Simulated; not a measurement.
**The vacancy V_O in ZnO (P6_3mc) at charge −1**

One charge state (−1) of a vacancy in ZnO (P6_3mc), run in a cell of 72 host atoms with 1 O taken out.

Program: an electronic-structure code. Level of theory: plane-wave PAW DFT, r2SCAN; relaxation and single points of a defect supercell at fixed charge in a uniform background. Results are calculated unless marked as measured.

### 1. Starting point

The cell holds 71 atoms: 36 Zn and 35 O. Its edges and angles: a = 9.559 Å, b = 9.559 Å, c = 10.268 Å, α = 90.0°, β = 90.0°, γ = 120.0°. It derives from ZnO (space group P6_3mc). Nearest the centre at fractional (0.556, 0.444, 0.440): Zn30 at 1.94 Å, Zn61 at 1.94 Å, Zn37 at 1.94 Å, Zn33 at 1.95 Å, O28 at 3.16 Å, O59 at 3.16 Å, O35 at 3.16 Å, O32 at 3.16 Å. The cell carries charge −1.

The host's dielectric constants go in as inputs: (5.30, 5.30, 5.34) for the electrons alone, (10.07, 10.07, 10.93) with the ions, from a response run on this crystal (DFPT, PBEsol) at that run's own cell.

The relaxed host is scaled by −1.5 % along all axes; the dielectric constants are those of the unstrained host.

The cell's shortest repeat is 9.6 Å.

The run is spin-polarised, with the moment locked to 1 μB.

### 2. Relaxation, r2SCAN

Each atom starts 0.05 Å or so off its site in a random direction: a symmetric start keeps its symmetry, and would miss off-centre moves and Jahn–Teller distortions. Forces are taken at one point at (¼, ¼, ¼). The cell holds 1 electron more than the neutral one, with a uniform background that keeps it neutral on the whole. The electron count is odd, so at least one spin is unpaired; this run locks the moment at 1 μB.

Input file qm1_M1.relax/input.yaml:

```yaml
crystal:
  lattice:
    - [9.55911618, 0.0, 0.0]
    - [-4.77955809, 8.27843745, 0.0]
    - [0.0, 0.0, 10.26805075]
  atoms:
    - { symbol: Zn, position: [0.22222222, 0.11111111, 0.25020876] }
    - { symbol: Zn, position: [0.11111111, 0.22222222, 0.00020876] }
    - { symbol: O, position: [0.22222222, 0.11111111, 0.43994624] }
    - { symbol: O, position: [0.11111111, 0.22222222, 0.18994624] }
    - { symbol: Zn, position: [0.22222222, 0.11111111, 0.75020876] }
    - { symbol: Zn, position: [0.11111111, 0.22222222, 0.50020876] }
    - { symbol: O, position: [0.22222222, 0.11111111, 0.93994624] }
    - { symbol: O, position: [0.11111111, 0.22222222, 0.68994624] }
    - { symbol: Zn, position: [0.22222222, 0.44444444, 0.25020876] }
    - { symbol: Zn, position: [0.11111111, 0.55555556, 0.00020876] }
    - { symbol: O, position: [0.22222222, 0.44444444, 0.43994624] }
    - { symbol: O, position: [0.11111111, 0.55555556, 0.18994624] }
    - { symbol: Zn, position: [0.22222222, 0.44444444, 0.75020876] }
    - { symbol: Zn, position: [0.11111111, 0.55555556, 0.50020876] }
    - { symbol: O, position: [0.22222222, 0.44444444, 0.93994624] }
    - { symbol: O, position: [0.11111111, 0.55555556, 0.68994624] }
    - { symbol: Zn, position: [0.22222222, 0.77777778, 0.25020876] }
    - { symbol: Zn, position: [0.11111111, 0.88888889, 0.00020876] }
    - { symbol: O, position: [0.22222222, 0.77777778, 0.43994624] }
    - { symbol: O, position: [0.11111111, 0.88888889, 0.18994624] }
    - { symbol: Zn, position: [0.22222222, 0.77777778, 0.75020876] }
    - { symbol: Zn, position: [0.11111111, 0.88888889, 0.50020876] }
    - { symbol: O, position: [0.22222222, 0.77777778, 0.93994624] }
    - { symbol: O, position: [0.11111111, 0.88888889, 0.68994624] }
    - { symbol: Zn, position: [0.55555556, 0.11111111, 0.25020876] }
    - { symbol: Zn, position: [0.44444444, 0.22222222, 0.00020876] }
    - { symbol: O, position: [0.55555556, 0.11111111, 0.43994624] }
    - { symbol: O, position: [0.44444444, 0.22222222, 0.18994624] }
    - { symbol: Zn, position: [0.55555556, 0.11111111, 0.75020876] }
    - { symbol: Zn, position: [0.44444444, 0.22222222, 0.50020876] }
    - { symbol: O, position: [0.55555556, 0.11111111, 0.93994624] }
    - { symbol: O, position: [0.44444444, 0.22222222, 0.68994624] }
    - { symbol: Zn, position: [0.55555556, 0.44444444, 0.25020876] }
    - { symbol: Zn, position: [0.44444444, 0.55555556, 0.00020876] }
    - { symbol: O, position: [0.44444444, 0.55555556, 0.18994624] }
    - { symbol: Zn, position: [0.55555556, 0.44444444, 0.75020876] }
    - { symbol: Zn, position: [0.44444444, 0.55555556, 0.50020876] }
    - { symbol: O, position: [0.55555556, 0.44444444, 0.93994624] }
    - { symbol: O, position: [0.44444444, 0.55555556, 0.68994624] }
    - { symbol: Zn, position: [0.55555556, 0.77777778, 0.25020876] }
    - { symbol: Zn, position: [0.44444444, 0.88888889, 0.00020876] }
    - { symbol: O, position: [0.55555556, 0.77777778, 0.43994624] }
    - { symbol: O, position: [0.44444444, 0.88888889, 0.18994624] }
    - { symbol: Zn, position: [0.55555556, 0.77777778, 0.75020876] }
    - { symbol: Zn, position: [0.44444444, 0.88888889, 0.50020876] }
    - { symbol: O, position: [0.55555556, 0.77777778, 0.93994624] }
    - { symbol: O, position: [0.44444444, 0.88888889, 0.68994624] }
    - { symbol: Zn, position: [0.88888889, 0.11111111, 0.25020876] }
    - { symbol: Zn, position: [0.77777778, 0.22222222, 0.00020876] }
    - { symbol: O, position: [0.88888889, 0.11111111, 0.43994624] }
    - { symbol: O, position: [0.77777778, 0.22222222, 0.18994624] }
    - { symbol: Zn, position: [0.88888889, 0.11111111, 0.75020876] }
    - { symbol: Zn, position: [0.77777778, 0.22222222, 0.50020876] }
    - { symbol: O, position: [0.88888889, 0.11111111, 0.93994624] }
    - { symbol: O, position: [0.77777778, 0.22222222, 0.68994624] }
    - { symbol: Zn, position: [0.88888889, 0.44444444, 0.25020876] }
    - { symbol: Zn, position: [0.77777778, 0.55555556, 0.00020876] }
    - { symbol: O, position: [0.88888889, 0.44444444, 0.43994624] }
    - { symbol: O, position: [0.77777778, 0.55555556, 0.18994624] }
    - { symbol: Zn, position: [0.88888889, 0.44444444, 0.75020876] }
    - { symbol: Zn, position: [0.77777778, 0.55555556, 0.50020876] }
    - { symbol: O, position: [0.88888889, 0.44444444, 0.93994624] }
    - { symbol: O, position: [0.77777778, 0.55555556, 0.68994624] }
    - { symbol: Zn, position: [0.88888889, 0.77777778, 0.25020876] }
    - { symbol: Zn, position: [0.77777778, 0.88888889, 0.00020876] }
    - { symbol: O, position: [0.88888889, 0.77777778, 0.43994624] }
    - { symbol: O, position: [0.77777778, 0.88888889, 0.18994624] }
    - { symbol: Zn, position: [0.88888889, 0.77777778, 0.75020876] }
    - { symbol: Zn, position: [0.77777778, 0.88888889, 0.50020876] }
    - { symbol: O, position: [0.88888889, 0.77777778, 0.93994624] }
    - { symbol: O, position: [0.77777778, 0.88888889, 0.68994624] }
  host:
    repeats: [3, 3, 2]
    atoms:
      - { symbol: Zn, position: [0.66666667, 0.33333333, 0.50041752] }
      - { symbol: Zn, position: [0.33333333, 0.66666667, 0.00041752] }
      - { symbol: O, position: [0.66666667, 0.33333333, 0.87989248] }
      - { symbol: O, position: [0.33333333, 0.66666667, 0.37989248] }
total_charge: -1
basis:
  ecutwfc: 500
  xc_grid: 2
hamiltonian:
  xc: r2scan
  pseudopotentials: { kind: paw, paw: { folder: soft_1 } }
kpoints:
  mp_grid: { grid: [1, 1, 1], shift: [0.25, 0.25, 0.25] }
magnetization:
  spin_polarized: true
  initial_magnetization: 1
  spin_locking: { lock_magnetization: hard }
scf:
  occupations: { method: fixed }
  max_iter: 60
output:
  forces: true
  charged_corrections:
    epsilon: [5.3, 5.3, 5.34]
    static_epsilon: [10.07, 10.07, 10.93]
    defect_position: [0.555556, 0.444444, 0.439946]
relax:
  f_tol: 0.02
  max_steps: 80
  random_displacement: { amplitude: 0.05, seed: 4398 }
checkpoint:
  write: "../qm1_M1.relax.run"
  compress: false
  write_wavefunctions: true
  write_every: 100000
```

Started as:

```console
dft run input.yaml --threads 4 --pin off --max-ram 15073MiB --backend cpu --events-out ev --progress --plain --runs-dir out
```

Numbers of over 12 decimals in the logs are rounded to 6 here.

Output:

```text
[... repeated set-up lines and file paths are left out, and long positions are rounded to six places ...]
Warning: This run holds its total moment fixed (magnetization.spin_locking.lock_magnetization: hard) and mixes its density by anderson or broyden (scf.mixing.algorithm, typed or taken by auto). [...]
Engine: dft, aarch64-unknown-linux-gnu
Pseudopotentials: kind: paw
Pseudopotential: Zn, paw, valence charge 12, recommended cutoff 500 eV (meta_gga), soft_1/Zn.paw
Pseudopotential: O, paw, valence charge 6, recommended cutoff 500 eV (meta_gga), soft_1/O.paw
Functional definition: r2SCAN
  parameter k0 = 0.174
  parameter k1 = 0.065
  parameter a1 = 4.9479
  exchange = r2scan_x(k0 = k0, k1 = k1, a1 = a1)
  correlation = r2scan_c
Crystal: 71 atoms, lattice volume = 812.558 Å³
Basis set: ecut = 500 eV, 20719 PW (Γ), exchange–correlation on 144×144×150 points (8 copies of the dense FFT grid, shifted against one another)
Bands: 393, of which v1, the nominal top of the filled ones, is band 322 counted from 1 (321 counted from 0)
Symmetry: 1 space group operations
k-points: 1
Non-local potential: Zn, projectors of the file, l = 0: 2, l = 1: 2, l = 2: 3, l = 3: 1
Non-local potential: O, projectors of the file, l = 0: 2, l = 1: 2, l = 2: 1
PAW form: soft (Blöchl's): semilocal exchange-correlation on the pseudo side does not see the compensation charge
PAW frozen core: Zn, regenerated for the run's functional (the file was generated under x = pbe(κ = 0.804, μ = 0.219515), c = pbe(β = 0.066725))
PAW frozen core: O, regenerated for the run's functional (the file was generated under x = pbe(κ = 0.804, μ = 0.219515), c = pbe(β = 0.066725))
PAW one-centre angular grid: Zn, 590 points (default); XC on 160 Gauss nodes
PAW one-centre angular grid: O, 302 points (default); XC on 160 Gauss nodes
Initial density: superposition of atomic densities (chi_scale 0.1, normalization cell, long waves kept (reshape's long-wave potential 0.43 eV rms))
Starting moments: Σ|m| = 1 μB on 71 of 71 sites
Initial wavefunctions: pseudopotential atomic-orbital guess
Functional: x = r2scan, c = r2scan; τ floored in thin density (d = 2e-4 eV/Å³)
SCF iter   1: F=—  HF=-139649.250392 eV  |F-HF|=—  |Δ(HF+E_count)|=         —  Δρ=5.99e-2 (↑5.75e-2 ↓5.99e-2)  dr2=6.13e1  dr2_τ=4.22e-1  dr2_m=2.13e-2  M=1.000 μB ∫|m|=1.002 μB  β_m=1.20  ethr=3.10e-3  ⟨swp⟩=5.0  Hψ=2880  notcnv=0  defer=138
preconditioner: auto → Resta (q_TF=auto, 2.624 Å⁻¹)  ε∞=5.9  [insulator: Δε(μ)=0.506 eV  Ē_g=14.992 eV  n_scr=236 (ndim 8)  ℏωp=33.0 eV  f_vac=0.000  ε∞_Penn≈5.9]
spin=Collinear: Resta preconditioning applied to the charge; magnetization (m = ρ↑ − ρ↓) channel mixes plain (no charge-response kernel on spin).
SCF iter   2: F=—  HF=-139637.262903 eV  |F-HF|=—  |Δ(HF+E_count)|=    1.20e1  Δρ=3.12e-2 (↑3.12e-2 ↓3.10e-2)  dr2=2.04e1  dr2_τ=7.98e-2  dr2_m=1.01e-3  M=1.000 μB ∫|m|=1.059 μB  β_m=1.20  ethr=3.10e-3  ⟨swp⟩=2.0  Hψ=1440  notcnv=0  defer=136  κ⁻¹=1.0e0(r=1)
SCF iter   3: F=—  HF=-139635.458317 eV  |F-HF|=—  |Δ(HF+E_count)|=    1.80e0  Δρ=8.76e-3 (↑8.59e-3 ↓8.76e-3)  dr2=2.73e0  dr2_τ=1.38e-2  dr2_m=2.13e-3  M=1.000 μB ∫|m|=1.095 μB  β_m=1.20  ethr=3.10e-3  ⟨swp⟩=2.0  Hψ=1173  notcnv=0  defer=138  κ⁻¹=1.9e-2(r=2)
SCF iter   4: F=—  HF=-139635.051256 eV  |F-HF|=—  |Δ(HF+E_count)|=   4.07e-1  Δρ=4.26e-3 (↑3.97e-3 ↓4.26e-3)  dr2=4.27e-1  dr2_τ=4.65e-3  dr2_m=2.68e-3  M=1.000 μB ∫|m|=1.063 μB  β_m=1.20  ethr=4.25e-4  ⟨swp⟩=2.0  Hψ=1335  notcnv=0  defer=139  κ⁻¹=8.0e-3(r=3)
SCF iter   5: F=—  HF=-139635.315716 eV  |F-HF|=—  |Δ(HF+E_count)|=   2.64e-1  Δρ=3.58e-3 (↑3.58e-3 ↓3.39e-3)  dr2=1.76e-1  dr2_τ=1.22e-3  dr2_m=2.00e-4  M=1.000 μB ∫|m|=1.062 μB  β_m=1.20  ethr=6.64e-5  ⟨swp⟩=2.5  Hψ=1336  notcnv=0  defer=139  κ⁻¹=8.8e-4(r=4)
SCF iter   6: F=—  HF=-139635.383658 eV  |F-HF|=—  |Δ(HF+E_count)|=   6.79e-2  Δρ=1.19e-3 (↑8.20e-4 ↓1.19e-3)  dr2=2.14e-2  dr2_τ=1.67e-4  dr2_m=6.53e-4  M=1.000 μB ∫|m|=1.063 μB  β_m=1.20  ethr=2.74e-5  ⟨swp⟩=3.0  Hψ=1025  notcnv=0  defer=139  κ⁻¹=3.5e-4(r=5)
SCF iter   7: F=—  HF=-139635.365412 eV  |F-HF|=—  |Δ(HF+E_count)|=   1.82e-2  Δρ=4.87e-4 (↑4.87e-4 ↓4.80e-4)  dr2=4.22e-3  dr2_τ=3.95e-5  dr2_m=1.85e-5  M=1.000 μB ∫|m|=1.061 μB  β_m=1.20  ethr=3.33e-6  ⟨swp⟩=2.0  Hψ=841  notcnv=0  defer=139  κ⁻¹=4.5e-5(r=6)
SCF iter   8: F=—  HF=-139635.370456 eV  |F-HF|=—  |Δ(HF+E_count)|=   5.04e-3  Δρ=3.18e-4 (↑3.18e-4 ↓3.15e-4)  dr2=1.10e-3  dr2_τ=1.18e-5  dr2_m=5.30e-6  M=1.000 μB ∫|m|=1.061 μB  β_m=1.20  ethr=6.56e-7  ⟨swp⟩=2.0  Hψ=1370  notcnv=0  defer=139  κ⁻¹=9.9e-6(r=7)
SCF iter   9: F=—  HF=-139635.377047 eV  |F-HF|=—  |Δ(HF+E_count)|=   6.59e-3  Δρ=3.20e-4 (↑3.20e-4 ↓2.99e-4)  dr2=1.36e-3  dr2_τ=3.78e-6  dr2_m=1.87e-6  M=1.000 μB ∫|m|=1.061 μB  β_m=1.20  ethr=1.71e-7  ⟨swp⟩=2.0  Hψ=1301  notcnv=0  defer=139  κ⁻¹=2.5e-6(r=8)
SCF iter  10: F=—  HF=-139635.376869 eV  |F-HF|=—  |Δ(HF+E_count)|=   1.77e-4  Δρ=1.36e-4 (↑1.33e-4 ↓1.36e-4)  dr2=3.42e-4  dr2_τ=1.05e-6  dr2_m=1.23e-7  M=1.000 μB ∫|m|=1.061 μB  β_m=1.20  ethr=1.71e-7  ⟨swp⟩=3.0  Hψ=1199  notcnv=0  defer=139  κ⁻¹=1.0e-6(r=8)
[...]
relax step   5: F+E_penalty+E_count = -139637.38076092 eV  Δ(F+E_penalty+E_count) = -5.834e-3 eV  max|allowed force component| = 1.621e-2 eV/Å  Δτ_max = 0.0117 Å  (9 SCF iters, accepted)
NSCF: frozen V_eff on 1 k-points
the band table was solved once a step of the walk had ended and its energy, with any forces and stress, was formed, with the checks that follow a solve (3049 applications of the Hamiltonian). They found nothing against the state; [...]
iter 1 solved again at ethr=8.83e-12 eV; its pass at ethr=3.10e-3 eV (dr2=5.68e-8 eV) is discarded
SCF iter   1: F=—  HF=-139637.380761 eV  |F-HF|=—  |Δ(HF+E_count)|=         —  Δρ=1.96e-6 (↑1.90e-6 ↓1.96e-6)  dr2=5.66e-8  dr2_τ=4.52e-10  dr2_m=5.01e-11  M=1.000 μB ∫|m|=1.063 μB  β_m=1.20  ethr=8.83e-12  ⟨swp⟩=1.0  Hψ=2180  notcnv=0
SCF iter   2: F=-139637.380761 eV  HF=-139637.380761 eV  |F-HF|=4.23e-8  |Δ(HF+E_count)|=   4.60e-8  Δρ=1.47e-6 (↑1.47e-6 ↓1.46e-6)  dr2=3.53e-8  dr2_τ=2.60e-10  dr2_m=2.06e-12  M=1.000 μB ∫|m|=1.063 μB  ethr=8.80e-12  ⟨swp⟩=3.0  Hψ=1439  notcnv=0
SCF 6 converged in 2 iterations: F = -139637.380761 eV  dr2 = 3.53e-8
NSCF: frozen V_eff on 1 k-points
the band table was solved once a step of the walk had ended and its energy, with any forces and stress, was formed, with the checks that follow a solve (2212 applications of the Hamiltonian). They found nothing against the state; [...]
SCF converged after 2 iterations
Stability not checked: this state was not tested for a lower state beside it, because the mixer in use, unlike msr1, does not test its closes by its own steps (another_mixer; see scf.mixing.algorithm and scf.lower_state_search)
Magnetization: 1.0000 μB (322.0000 up, 321.0000 down)
Absolute magnetization: 1.0788 μB (∫|ρ↑−ρ↓|, with the PAW one-centre terms)
Spin contamination: 0.0005 ħ² per cell (⟨S²⟩ above its minimum at these occupations)
Per-site moments (μB) at R_I (Å): [(0.00213867, 0.803893), (0.00176393, 0.802647), (0.00845708, 0.803470), [... 68 left out ...]
Free energy (F): -139637.380761 eV
Harris-Foulkes:  -139637.380761 eV  (|F-HF|=4.23e-8)
Internal energy: -139637.380761 eV  (E = F + TS)
E sigma→0 (E₀):  -139637.380761 eV
Fermi energy:    10.107154 (↑ 10.107154, ↓ 7.432575) eV
--- Per-component energies (eV) ---
  E_band       = 1143.837637
  E_kinetic    = 11227.113438
  E_local      = -78511.342356  (includes V_loc(G=0)·N_el)
  E_nonlocal   = 31758.769626
  E_hartree    = 29594.105807
  E_xc         = -4998.031777
  E_vxc        = -5417.515453  (∫ρ·V_xc dr)
  E_paw        = -74841.128582  (= ΣΔE_a)
  E_vpaw       = -17419.365454  (= ΣTr[D̂ρ^β])
  E_aug_tail   = 0.011632  (compensation charges beyond the density's cutoff)
  E_vtau       = 317.962315  (kinetic-family band-sum trace: ∫τ·v_τ [+ j·A + Jᵃ·Aᵃ] dr)
  E_ewald      = -53859.186403
  E_core_change = -7.692147  (= ΣΔE_core)
  E_smearing   = -0.000000  (= −TS)
  E_closure    = 0.000000  (closes the sum)
  E_deformation_potential = -14.662808  (in the stress; not in F)
  Σ components = -139637.380761   (vs F -139637.380761, Δ=0.00e0)
--- Forces (eV/Å), atoms counted from 1 ---
  atom   1  Zn     0.00543609    -0.00586691    -0.00178550
  atom   2  Zn    -0.00064622    -0.01112693    -0.00352896
  [... 25 atoms left out ...]
  atom  28  O      0.00002765    -0.00456968    -0.00032319
  [... 1 atom left out ...]
  atom  30  Zn    -0.00307347    -0.00028803    -0.00024381
  [... 1 atom left out ...]
  atom  32  O      0.00169797     0.00014122    -0.00465087
  atom  33  Zn    -0.00094820    -0.00125985     0.00801722
  [... 1 atom left out ...]
  atom  35  O      0.00308113     0.00793248     0.00404462
  [... 1 atom left out ...]
  atom  37  Zn     0.00194493     0.00258078    -0.00242132
  [... 1 atom left out ...]
  atom  39  O     -0.00523247     0.00198363    -0.00347329
  [... 19 atoms left out ...]
  atom  59  O     -0.00105604     0.00375000    -0.00321640
  [... 1 atom left out ...]
  atom  61  Zn    -0.01620459    -0.00689399    -0.01100536
  [... 1 atom left out ...]
  atom  63  O      0.00295552     0.00156058    -0.00225744
  [... 8 atoms left out ...]
  max |Σ_I F_I| component: 4.12e-3 eV/Å
--- Charged-cell corrections in eV (Makov–Payne, q = -1.000 e, ε = [10.070, 10.070, 10.930]) ---
  F (periodic)     = -139637.380761  (uncorrected; the corrections below are reported, never added to it)
  E_corr1          = +0.212499  (monopole, q²α_M/2ε̄L, of the cell on which ε is isotropic)
  F Makov-Payne    = -139637.168262  (F + E_corr1; no measured alignment; for a localised charge, not one spread in a band: unchecked)
  no potential alignment in this run, which stands beside a crystal: run the host's input off dft write-host-input, and read the two finished runs by dft place-levels (neither reads a slab, a wire or a sheet, whose cell leaves a vacuum)
--- Band table (eV) ---
  k-point 0 ↑: bands = ["-11.7909", "-11.6613", "-11.6454", "-11.5958", [... 385 left out ...] "18.3796", "18.4856", "18.5456", "18.5873"]
  k-point 0 ↓: bands = ["-11.7699", "-11.6406", "-11.6238", "-11.5747", [... 385 left out ...] "18.4151", "18.5161", "18.5735", "18.6174"]
--- Relaxed structure (5 steps of the walk, 5 accepted, 0 SCFs on fresh bases) ---
  F+E_penalty+E_count = -139637.38076092 eV   max|allowed force component| = 1.621e-2 eV/Å
  atoms:
    - { symbol: Zn, position: [0.222045, 0.110828, 0.251775] }
    - { symbol: Zn, position: [0.112100, 0.223065, -0.001509] }
    [... 25 atoms left out ...]
    - { symbol: O, position: [0.447836, 0.229520, 0.195527] }
    [... 1 atom left out ...]
    - { symbol: Zn, position: [0.458326, 0.252794, 0.489631] }
    [... 1 atom left out ...]
    - { symbol: O, position: [0.446637, 0.226756, 0.681060] }
    - { symbol: Zn, position: [0.553063, 0.442975, 0.281646] }
    [... 1 atom left out ...]
    - { symbol: O, position: [0.447219, 0.551418, 0.196208] }
    [... 1 atom left out ...]
    - { symbol: Zn, position: [0.460314, 0.540485, 0.491284] }
    [... 1 atom left out ...]
    - { symbol: O, position: [0.446382, 0.554003, 0.682432] }
    [... 19 atoms left out ...]
    - { symbol: O, position: [0.767622, 0.550652, 0.196758] }
    [... 1 atom left out ...]
    - { symbol: Zn, position: [0.748259, 0.542493, 0.492143] }
    [... 1 atom left out ...]
    - { symbol: O, position: [0.773797, 0.553180, 0.683196] }
    [... 8 atoms left out ...]
```

The job ended after 7.2 min (4 threads of Arm Neoverse V2, shared host; peak memory 4.8 GiB).

Step by step:

| step | energy less that of the first step (eV) | largest force component (eV/Å) |
| --- | --- | --- |
| 1 | 0.0000 | 1.1872 |
| 2 | -1.3573 | 0.7067 |
| 3 | -1.9580 | 0.3991 |
| 4 | -1.9984 | 0.0614 |
| 5 | -2.0042 | 0.0162 |

The atoms that moved most (Å, from the sites as typed, ahead of the random displacement, the mean shift of all atoms taken out):

| atom | dx | dy | dz | length |
| --- | --- | --- | --- | --- |
| Zn33 | -0.014 | -0.012 | 0.322 | 0.323 |
| Zn30 | -0.011 | 0.253 | -0.109 | 0.276 |
| Zn37 | 0.226 | -0.125 | -0.092 | 0.275 |
| Zn61 | -0.217 | -0.108 | -0.083 | 0.256 |
| O59 | -0.071 | -0.041 | 0.070 | 0.107 |
| O32 | 0.002 | 0.037 | -0.092 | 0.099 |
| O35 | 0.049 | -0.034 | 0.064 | 0.088 |
| O39 | 0.029 | -0.013 | -0.078 | 0.084 |

The largest force component ends at 0.0162 eV/Å, within the tolerance of 0.02 eV/Å. The energy fell by 2.00 eV, counted from the randomly displaced start.

The atoms nearest to the centre after the run:

| atom | distance (Å) |
| --- | --- |
| Zn33 | 1.626 |
| Zn30 | 1.667 |
| Zn37 | 1.669 |
| Zn61 | 1.683 |
| O59 | 3.052 |
| O32 | 3.062 |
| O35 | 3.073 |
| O28 | 3.076 |
| O39 | 3.079 |
| O63 | 3.083 |
| O58 | 3.123 |
| O27 | 3.126 |
| O11 | 3.133 |
| O42 | 3.134 |
| O66 | 3.136 |

(Continued in part 2 of 2.)

[Logs are printed without paths, hosts, clocks, repeated set-up lines and the standing remarks that a program may print on its own settings, such as how far it seeks lower states.]

[Hosts, paths, dates, database ids (printed as entryN), source tags and the programs' standing remarks are cut or masked in the printed files.]

[A defect's name tells the site on which it was built; relaxed atoms can leave that site.]

[For some hosts the program warned that the k-mesh of the response run may be too coarse for force constants and the static dielectric constant; such warnings are not shown here.]
